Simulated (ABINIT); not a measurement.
# Beyond one shot: CsHgF3 (Pm-3m)

Aim: iterate the self-energy on CsHgF3 (Pm-3m) and follow the gap from cycle to cycle.

Main program and level: ABINIT 10.8.3; LDA and many-body steps on it, plane waves.

### 1. The starting structure

It takes space group Pm-3m (No. 221, cubic). Conventional cell: a = 4.570 Å, b = 4.570 Å, c = 4.570 Å, α = 90.00°, β = 90.00°, γ = 90.00°. Nearest to Cs lie 12 F at 3.23 Å. Hg has 6 F at 2.29 Å nearest. Nearest to F lie 2 Hg at 2.29 Å and 4 Cs at 3.23 Å. Farther neighbours and most contacts between anions are not listed.

The cell and positions come from the Crystallography Open Database and are kept as given unless a step says otherwise. Spin-orbit coupling is left out unless a step names it.

### 2. Empty states on the mesh, 2×2×2 mesh, 96 bands

This step: ABINIT 10.8.3; DFT, LDA, plane waves, norm-conserving pseudopotentials.

The sums over transitions need many empty states on a uniform mesh; this step solves for them.

run.abi

```
acell 3*1.0 Angstrom
rprim 
  4.570000000000 0.000000000000 0.000000000000
  0.000000000000 4.570000000000 0.000000000000
  0.000000000000 0.000000000000 4.570000000000
ntypat 3
znucl 55 80 9
natom 5
typat 1 2 3 3 3
xred 
  0.000000000000 0.000000000000 0.000000000000
  0.500000000000 0.500000000000 0.500000000000
  0.000000000000 0.500000000000 0.500000000000
  0.500000000000 0.000000000000 0.500000000000
  0.500000000000 0.500000000000 0.000000000000
pp_dirpath "pseudos"
pseudos "Cs.upf, Hg.upf, F.upf"
ecut 36
ngkpt 2 2 2
nshiftk 1
shiftk 0 0 0
kptopt 1
chksymbreak 0
iscf -2
irdden 1
istwfk *1
nband 96
nbdbuf 8
tolwfr 1e-09
nstep 60
prtvol 0
indata_prefix "in"
outdata_prefix "out"
tmpdata_prefix "tmp"
```

Started as:

```sh
$ OMP_NUM_THREADS=2 mpirun -n 4 abinit run.abi > log
```

Numbers of over 12 decimals in the logs are rounded to 6 here.

What it wrote:

```text
.Version 10.8.3 of ABINIT. v10.8.2 released Aug 2026.

 Symmetries : space group Pm -3 m (#221); Bravais cP (primitive cubic)
[... echo of the input left out ...]
== DATASET  1 ==================================================================
-   mpi_nproc: 4, omp_nthreads: 2 (-1 if OMP is not activated)

--- !DatasetInfo
iteration_state: {dtset: 1, }
dimensions: {natom: 5, nkpt: 4, mband: 96, nsppol: 1, nspinor: 1, nspden: 1, mpw: 6704, }
cutoff_energies: {ecut:  36.0, pawecutdg:  -1.0, }
[...]
1.41002    1.41002    1.44114    1.44114    1.44114    1.46576    1.46576    1.46576
   1.49834    1.49834    1.49834    1.52051    1.52052    1.52052    1.58653    1.58812
 prteigrs : prtvol=0 or 1, do not print more k-points.

== END DATASET(S) ==============================================================
================================================================================

 -outvars: echo values of variables after computation  --------
            nband          96
             nkpt           4
          spgroup         221
 [... the other variables as echoed above ...]

 Calculation completed.
```

Elapsed: 41 s, on 4 MPI ranks of Arm Neoverse N1, shared host; peak memory 0.34 GiB; 3.7 min of CPU time.

This step gave:

* gap: 0.4452 eV
* k of the valence top: 0.5, 0.5, 0
* k of the conduction bottom: 0, 0, 0
* least direct gap: 2.582 eV
* k points computed: 4
* lowest point of the top converged band, above the valence top: 37.40 eV

On this mesh the gap is 0.445 eV.

The density comes from a self-consistent run that is not shown.

### 3. Screening, 2×2×2 mesh, 88 bands, screening to 106.1 eV

The RPA dielectric matrix is built and inverted for each q.

This step: RPA screening on LDA, plane waves, norm-conserving pseudopotentials.

run.abi, as its differences from that of step 2:

```diff
@@ -23,10 +23,11 @@
 chksymbreak 0
-iscf -2
-irdden 1
 istwfk *1
-nband 96
-nbdbuf 8
-tolwfr 1e-09
-nstep 60
-prtvol 0
+occopt 1
+irdwfk 1
+optdriver 3
+nband 88
+ecuteps 3.9
+inclvkb 2
+awtr 1
+symchi 1
 indata_prefix "in"
```

Started as:

```sh
$ OMP_NUM_THREADS=1 mpirun -n 8 abinit run.abi > log
```

What it wrote:

```text
.Version 10.8.3 of ABINIT. v10.8.2 released Aug 2026.

 Symmetries : space group Pm -3 m (#221); Bravais cP (primitive cubic)
[... echo of the input left out ...]
== DATASET  1 ==================================================================
-   mpi_nproc: 8, omp_nthreads: 1 (-1 if OMP is not activated)

--- !DatasetInfo
iteration_state: {dtset: 1, }
dimensions: {natom: 5, nkpt: 4, mband: 88, nsppol: 1, nspinor: 1, nspden: 1, mpw: 6704, }
cutoff_energies: {ecut:  36.0, pawecutdg:  -1.0, }
electrons: {nelect:   5.00000000E+01, charge:   0.00000000E+00, occopt:   1.00000000E+00, tsmear:   1.00000000E-02, }

 SCREENING: Calculation of the susceptibility and dielectric matrices

 Based on a program developped by R.W. Godby, V. Olevano, G. Onida, and L. Reining.
 Incorporated in ABINIT by V. Olevano, G.-M. Rignanese, and M. Torrent.
.Using double precision arithmetic ; gwpc =  8

[... cell and pseudopotentials left out ...]
--------------------------------------------------------------------------------

 ==== K-mesh for the wavefunctions ====
 Number of points in the irreducible wedge :     4
[... list of points left out ...]
 Together with 48 symmetry operations and time-reversal symmetry
 yields     8 points in the full Brillouin Zone.

 ==== Q-mesh for the screening function ====
 Number of points in the irreducible wedge :     4
[... list of points left out ...]
 Together with 48 symmetry operations and time-reversal symmetry
 yields     8 points in the full Brillouin Zone.

 setmesh: FFT mesh size selected  =    32x   32x   32
          total number of points  =        32768

 vcoul_init : cutoff-mode = AUXILIARY_FUNCTION
 q-points for optical limit:   1
     1)      0.000010    0.000020    0.000030

- screening: taking advantage of time-reversal symmetry
- Maximum band index for partially occupied states nbvw = 25
- Remaining bands to be divided among processors   nbcw = 63
- Number of bands treated by each node ~7

 Number of electrons calculated from density =   50.0000; Expected =   50.0000
 average of density, n =  0.077629
 r_s =    1.4542
 omega_plasma =   26.8762 [eV]

 calculating chi0 at frequencies [eV] :
  1    0.000000E+00    0.000000E+00
  2    0.000000E+00    2.687621E+01

--------------------------------------------------------------------------------
  q-point number  1        q = ( 0.000000, 0.000000, 0.000000) [r.l.u.]
--------------------------------------------------------------------------------
[... chi0 elements left out ...]
 For q-point:  0.000010 0.000020 0.000030
  dielectric constant =   3.3567
  dielectric constant without local fields =   3.6032

  Average fulfillment of the sum rule on Im[epsilon] for q-point    1 :     38.82  [%]
[... wings left out ...]
  q-point number  2        q = ( 0.500000, 0.000000, 0.000000) [r.l.u.]
--------------------------------------------------------------------------------
[... chi0 elements left out ...]
  Average fulfillment of the sum rule on Im[epsilon] for q-point    2 :     48.31  [%]

 [... 2 further q-points ...]
```

Run time: 21 s. Hardware: 8 MPI ranks; peak memory 1.7 GiB; 2.8 min of CPU time.

Numbers from this step:

```yaml
eps_infinity_with_local_fields_on_this_mesh_along_the_program_s_q_direction: 3.357
the_same_without_local_fields: 3.603
plasma_frequency: 26.88 eV
plane_waves_in_the_screening_matrix: 251
```

Local fields lower ε∞ by 7 %. On a Γ-centred mesh this coarse the value itself is usually too large, while a short band sum pulls it down.

### 4. G0W0

The self-energy is evaluated for the states that the input lists, and the levels follow from it, in one-shot runs by the linearised quasiparticle equation.

This step: G0W0 on LDA, plane waves, norm-conserving pseudopotentials.

run.abi, as its differences from that of step 3:

```diff
@@ -26,8 +26,17 @@
 irdwfk 1
-optdriver 3
+optdriver 4
 nband 88
+gwcalctyp 0
+ecutsigx 36
+symsigma 1
+nkptgw 2
+kptgw 
+  0.5000000000 0.5000000000 0.0000000000
+  0.0000000000 0.0000000000 0.0000000000
+bdgw 
+  23 27
+  23 28
 ecuteps 3.9
-inclvkb 2
-awtr 1
-symchi 1
+irdscr 1
+ppmodel 1
 indata_prefix "in"
```

What it wrote:

```text
.Version 10.8.3 of ABINIT. v10.8.2 released Aug 2026.

 Symmetries : space group Pm -3 m (#221); Bravais cP (primitive cubic)
[... echo of the input left out ...]
== DATASET  1 ==================================================================
-   mpi_nproc: 8, omp_nthreads: 1 (-1 if OMP is not activated)

--- !DatasetInfo
iteration_state: {dtset: 1, }
dimensions: {natom: 5, nkpt: 4, mband: 88, nsppol: 1, nspinor: 1, nspden: 1, mpw: 6704, }
cutoff_energies: {ecut:  36.0, pawecutdg:  -1.0, }
electrons: {nelect:   5.00000000E+01, charge:   0.00000000E+00, occopt:   1.00000000E+00, tsmear:   1.00000000E-02, }

 SIGMA: Calculation of the GW corrections

 Based on a program developped by R.W. Godby, V. Olevano, G. Onida, and L. Reining.
 Incorporated in ABINIT by V. Olevano, G.-M. Rignanese, and M. Torrent.
.Using double precision arithmetic ; gwpc =  8

[... cell and pseudopotentials left out ...]
--------------------------------------------------------------------------------

 ==== K-mesh for the wavefunctions ====
 Number of points in the irreducible wedge :     4
[... list of points left out ...]
 Together with 48 symmetry operations and time-reversal symmetry
 yields     8 points in the full Brillouin Zone.

 ==== Q-mesh for screening function ====
 Number of points in the irreducible wedge :     4
[... list of points left out ...]
 Together with 48 symmetry operations and time-reversal symmetry
 yields     8 points in the full Brillouin Zone.

 vcoul_init : cutoff-mode = AUXILIARY_FUNCTION
 q-points for optical limit:   1
     1)      0.000010    0.000020    0.000030
 setmesh: FFT mesh size selected  =    48x   48x   48
          total number of points  =       110592

 Number of electrons calculated from density =   50.0000; Expected =   50.0000
 average of density, n =  0.077629
 r_s =    1.4542
 omega_plasma =   26.8762 [eV]

 === KS Band Gaps ===
  >>>> For spin  1
   Minimum direct gap =   2.5823 [eV], located at k-point      :   0.0000  0.0000  0.0000
   Fundamental gap    =   0.4452 [eV], Top of valence bands at :   0.5000  0.5000  0.5000
                                       Bottom of conduction at :   0.0000  0.0000  0.0000
 SIGMA fundamental parameters:
 PLASMON POLE MODEL  1
 number of plane-waves for SigmaX                 6667
 number of plane-waves for SigmaC and W            251
 number of plane-waves for wavefunctions          6667
 number of bands                                    88
 number of independent spin polarizations            1
 number of spinorial components                      1
 number of k-points in IBZ                           4
 number of q-points in IBZ                           4
 number of symmetry operations                      48
 number of k-points in BZ                            8
 number of q-points in BZ                            8
 number of frequencies for dSigma/dE                 9
 frequency step for dSigma/dE [eV]                0.25
 number of omega for Sigma on real axis              0
 max omega for Sigma on real axis  [eV]           0.00
 zcut for avoiding poles [eV]                     0.10

 EPSILON^-1 parameters (SCR file):
 dimension of the eps^-1 matrix on file            251
 dimension of the eps^-1 matrix used               251
 number of plane-waves for wavefunctions          6667
 number of bands                                    88
 number of q-points in IBZ                           4
 number of frequencies                               2
 number of real frequencies                          1
 number of imag frequencies                          1

 matrix elements of self-energy operator (all in [eV])

 Perturbative Calculation

--- !SelfEnergy_ee
iteration_state: {dtset: 1, }
kpoint     : [   0.500,    0.500,    0.000, ]
spin       : 1
KS_gap     :    4.095
QP_gap     :    6.296
Delta_QP_KS:    2.200
data: !SigmaeeData |
     Band     E0 <VxcDFT>   SigX SigC(E0)      Z dSigC/dE  Sig(E)    E-E0       E
       23   0.449 -22.195 -29.534   6.158   0.768  -0.302 -23.102  -0.906  -0.457
       24   0.449 -22.195 -29.534   6.158   0.768  -0.302 -23.102  -0.906  -0.457
       25   2.484 -24.708 -29.992   4.883   0.791  -0.264 -25.025  -0.317   2.167
       26   6.579 -18.573 -13.877  -2.363   0.808  -0.238 -16.689   1.883   8.463
       27  10.255 -10.770  -5.905  -2.910   0.855  -0.170  -9.099   1.671  11.926

--- !SelfEnergy_ee
iteration_state: {dtset: 1, }
kpoint     : [   0.000,    0.000,    0.000, ]
spin       : 1
KS_gap     :    2.582
QP_gap     :    5.123
Delta_QP_KS:    2.540
data: !SigmaeeData |
     Band     E0 <VxcDFT>   SigX SigC(E0)      Z dSigC/dE  Sig(E)    E-E0       E
       23   0.347 -21.417 -28.704   6.066   0.762  -0.313 -22.347  -0.930  -0.583
       24   0.347 -21.417 -28.704   6.066   0.762  -0.313 -22.347  -0.930  -0.583
       25   0.347 -21.417 -28.704   6.066   0.762  -0.313 -22.347  -0.930  -0.583
       26   2.929 -13.755  -9.034  -2.807   0.842  -0.188 -12.144   1.610   4.540
       27   8.932  -8.337  -3.578  -3.094   0.868  -0.152  -6.892   1.445  10.378
       28   8.932  -8.337  -3.578  -3.094   0.868  -0.152  -6.892   1.445  10.378

== END DATASET(S) ==============================================================
================================================================================

 -outvars: echo values of variables after computation  --------
           etotal      0.0000000000E+00
            nband          88
             nkpt           4
          spgroup         221
 [... the other variables as echoed above ...]

 Calculation completed.
```

The job ended after 9.8 s (8 MPI ranks; peak memory 1.5 GiB; 78 s of CPU time).

This step gave:

```yaml
g0w0_gap_on_the_points_computed: 2.373 eV
starting_gap_on_the_mesh: 0.4452 eV
k_of_the_valence_top: 0.5, 0.5, 0
k_of_the_conduction_bottom: 0, 0, 0
z_at_the_valence_top: 0.791
z_at_the_conduction_bottom: 0.842
least_direct_g0w0_gap_on_the_computed_points: 5.123 eV
```

The gap on the mesh goes from 0.45 eV to 2.37 eV, a correction of +1.93 eV.

### 5. evGW0, cycle 1

This step: evGW0 on LDA, plane waves, norm-conserving pseudopotentials.

run.abi, as its differences from that of step 4:

```diff
@@ -28,12 +28,16 @@
 nband 88
-gwcalctyp 0
+gwcalctyp 10
 ecutsigx 36
 symsigma 1
-nkptgw 2
+nkptgw 4
 kptgw 
+  0.0000000000 0.0000000000 0.0000000000
+  0.5000000000 0.0000000000 0.0000000000
   0.5000000000 0.5000000000 0.0000000000
-  0.0000000000 0.0000000000 0.0000000000
+  0.5000000000 0.5000000000 0.5000000000
 bdgw 
-  23 27
-  23 28
+  9 35
+  9 35
+  9 35
+  9 35
 ecuteps 3.9
```

What it wrote:

```text
.Version 10.8.3 of ABINIT. v10.8.2 released Aug 2026.

 Symmetries : space group Pm -3 m (#221); Bravais cP (primitive cubic)
[... echo of the input left out ...]
== DATASET  1 ==================================================================
-   mpi_nproc: 8, omp_nthreads: 1 (-1 if OMP is not activated)

--- !DatasetInfo
iteration_state: {dtset: 1, }
dimensions: {natom: 5, nkpt: 4, mband: 88, nsppol: 1, nspinor: 1, nspden: 1, mpw: 6704, }
cutoff_energies: {ecut:  36.0, pawecutdg:  -1.0, }
electrons: {nelect:   5.00000000E+01, charge:   0.00000000E+00, occopt:   1.00000000E+00, tsmear:   1.00000000E-02, }

 SIGMA: Calculation of the GW corrections

 Based on a program developped by R.W. Godby, V. Olevano, G. Onida, and L. Reining.
 Incorporated in ABINIT by V. Olevano, G.-M. Rignanese, and M. Torrent.
.Using double precision arithmetic ; gwpc =  8

[... cell and pseudopotentials left out ...]
--------------------------------------------------------------------------------

 ==== K-mesh for the wavefunctions ====
 Number of points in the irreducible wedge :     4
[... list of points left out ...]
 Together with 48 symmetry operations and time-reversal symmetry
 yields     8 points in the full Brillouin Zone.

 ==== Q-mesh for screening function ====
 Number of points in the irreducible wedge :     4
[... list of points left out ...]
 Together with 48 symmetry operations and time-reversal symmetry
 yields     8 points in the full Brillouin Zone.

 vcoul_init : cutoff-mode = AUXILIARY_FUNCTION
 q-points for optical limit:   1
     1)      0.000010    0.000020    0.000030
 setmesh: FFT mesh size selected  =    48x   48x   48
          total number of points  =       110592

 Number of electrons calculated from density =   50.0000; Expected =   50.0000
[...]
--- !SelfEnergy_ee
iteration_state: {dtset: 1, }
kpoint     : [   0.500,    0.500,    0.000, ]
spin       : 1
KS_gap     :    4.095
QP_gap     :    6.296
Delta_QP_KS:    2.200
data: !SigmaeeData |
     Band     E_DFT   <VxcDFT>   E(N-1)  <Hhartree>   SigX  SigC[E(N-1)]    Z     dSigC/dE  Sig[E(N)]  DeltaE  E(N)_pert E(N)_diago
[...]
--- !SelfEnergy_ee
iteration_state: {dtset: 1, }
kpoint     : [   0.500,    0.500,    0.500, ]
spin       : 1
KS_gap     :    5.379
QP_gap     :    7.842
Delta_QP_KS:    2.463
data: !SigmaeeData |
     Band     E_DFT   <VxcDFT>   E(N-1)  <Hhartree>   SigX  SigC[E(N-1)]    Z     dSigC/dE  Sig[E(N)]  DeltaE  E(N)_pert E(N)_diago
[...]
34    14.085   -10.669    14.085    24.754    -5.028    -3.521     0.833    -0.200    -8.903     1.766    15.851    16.205
       35    14.085   -10.669    14.085    24.754    -5.028    -3.521     0.833    -0.200    -8.903     1.766    15.851    16.205

 New Fermi energy :        1.272696E-01 Ha ,    3.463182E+00 eV

 === QP Band Gaps ===
  >>>> For spin  1
   Minimum direct gap =   5.7168 [eV], located at k-point      :   0.0000  0.0000  0.0000
   Fundamental gap    =   2.7594 [eV], Top of valence bands at :   0.5000  0.5000  0.0000
                                       Bottom of conduction at :   0.0000  0.0000  0.0000

 writing QP data on file : out_QPS

 Convergence of QP corrections
 >>>>> For spin  1 <<<<<
.  kptgw no:  1; Maximum DeltaE = (   1.610  -0.000) for band index: 26
.  kptgw no:  2; Maximum DeltaE = (   1.748  -0.000) for band index: 26
.  kptgw no:  3; Maximum DeltaE = (   1.883   0.000) for band index: 26
.  kptgw no:  4; Maximum DeltaE = (  -0.962   0.000) for band index: 18

== END DATASET(S) ==============================================================
================================================================================

 -outvars: echo values of variables after computation  --------
           etotal      0.0000000000E+00
            nband          88
             nkpt           4
          spgroup         221
 [... the other variables as echoed above ...]

 Calculation completed.
```

Wall time 52 s (8 MPI ranks); peak memory 3.1 GiB; 6.9 min of CPU time.

Numbers from this step:

- quasiparticle gap on the mesh: 2.76 eV
- gap of the density functional on the mesh: 0.4452 eV
- k of the valence top: 0.5, 0.5, 0
- k of the conduction bottom: 0, 0, 0
- Z at the valence top: 0.791
- Z at the conduction bottom: 0.842
- least direct quasiparticle gap on the computed points: 5.717 eV

Against G0W0 in ABINIT (2×2×2 mesh, 88 bands, screening to 106.1 eV, Godby-Needs plasmon pole), the gap moves by +0.387 eV. This first cycle still uses the starting levels; it takes the full correction, at all points of the mesh, and its linearised value is 2.373 eV.

### 6. evGW0, cycle 2

The corrected levels of the last cycle go back in.

run.abi, as its differences from that of step 5:

```diff
@@ -45,2 +45,3 @@
 ppmodel 1
+irdqps 1
 indata_prefix "in"
```

What it wrote:

```text
.Version 10.8.3 of ABINIT. v10.8.2 released Aug 2026.

 Symmetries : space group Pm -3 m (#221); Bravais cP (primitive cubic)
[... echo of the input left out ...]
== DATASET  1 ==================================================================
-   mpi_nproc: 8, omp_nthreads: 1 (-1 if OMP is not activated)

--- !DatasetInfo
iteration_state: {dtset: 1, }
dimensions: {natom: 5, nkpt: 4, mband: 88, nsppol: 1, nspinor: 1, nspden: 1, mpw: 6704, }
cutoff_energies: {ecut:  36.0, pawecutdg:  -1.0, }
[...]
.  kptgw no:  2; Maximum DeltaE = (  -0.168   0.000) for band index: 26
.  kptgw no:  3; Maximum DeltaE = (   0.024   0.001) for band index: 18
.  kptgw no:  4; Maximum DeltaE = (   0.016   0.000) for band index: 21

== END DATASET(S) ==============================================================
================================================================================

 -outvars: echo values of variables after computation  --------
           etotal      0.0000000000E+00
            nband          88
             nkpt           4
          spgroup         221
 [... the other variables as echoed above ...]

 Calculation completed.
```

Wall time 50 s (8 MPI ranks); peak memory 3.1 GiB; 6.6 min of CPU time.

This step gave:

| Item | Value |
| --- | --- |
| quasiparticle gap on the mesh | 2.625 eV |
| gap of the density functional on the mesh | 0.4452 eV |
| k of the valence top | 0.5, 0.5, 0 |
| k of the conduction bottom | 0, 0, 0 |
| least direct quasiparticle gap on the computed points | 5.548 eV |

Against the cycle before, the gap moves by −0.135 eV.

[end of part 1 of 3]

[Paths, hosts, dates, memory and timing lines, banners, echoed tables and standing remarks are left out of the program output.]

[Logs are printed without paths, hosts, clocks, repeated set-up lines and the standing remarks that a program may print on its own settings, such as how far it seeks lower states.]

[Runs of the session that timed out or met a known fault of the program may be left out.]

[Hosts, paths, dates, database ids (printed as entryN), source tags and the programs' standing remarks are cut or masked in the printed files.]

[G0W0 gaps are taken among the corrected bands and points alone; a level outside them can change the order at an edge.]

[Where the unnamed code stands beside ABINIT at settings called matched, ABINIT's density can come from a denser mesh and the files from another edition; pairs whose starting gaps differed by over 0.03 eV were left out, so agreement reads better than it is.]
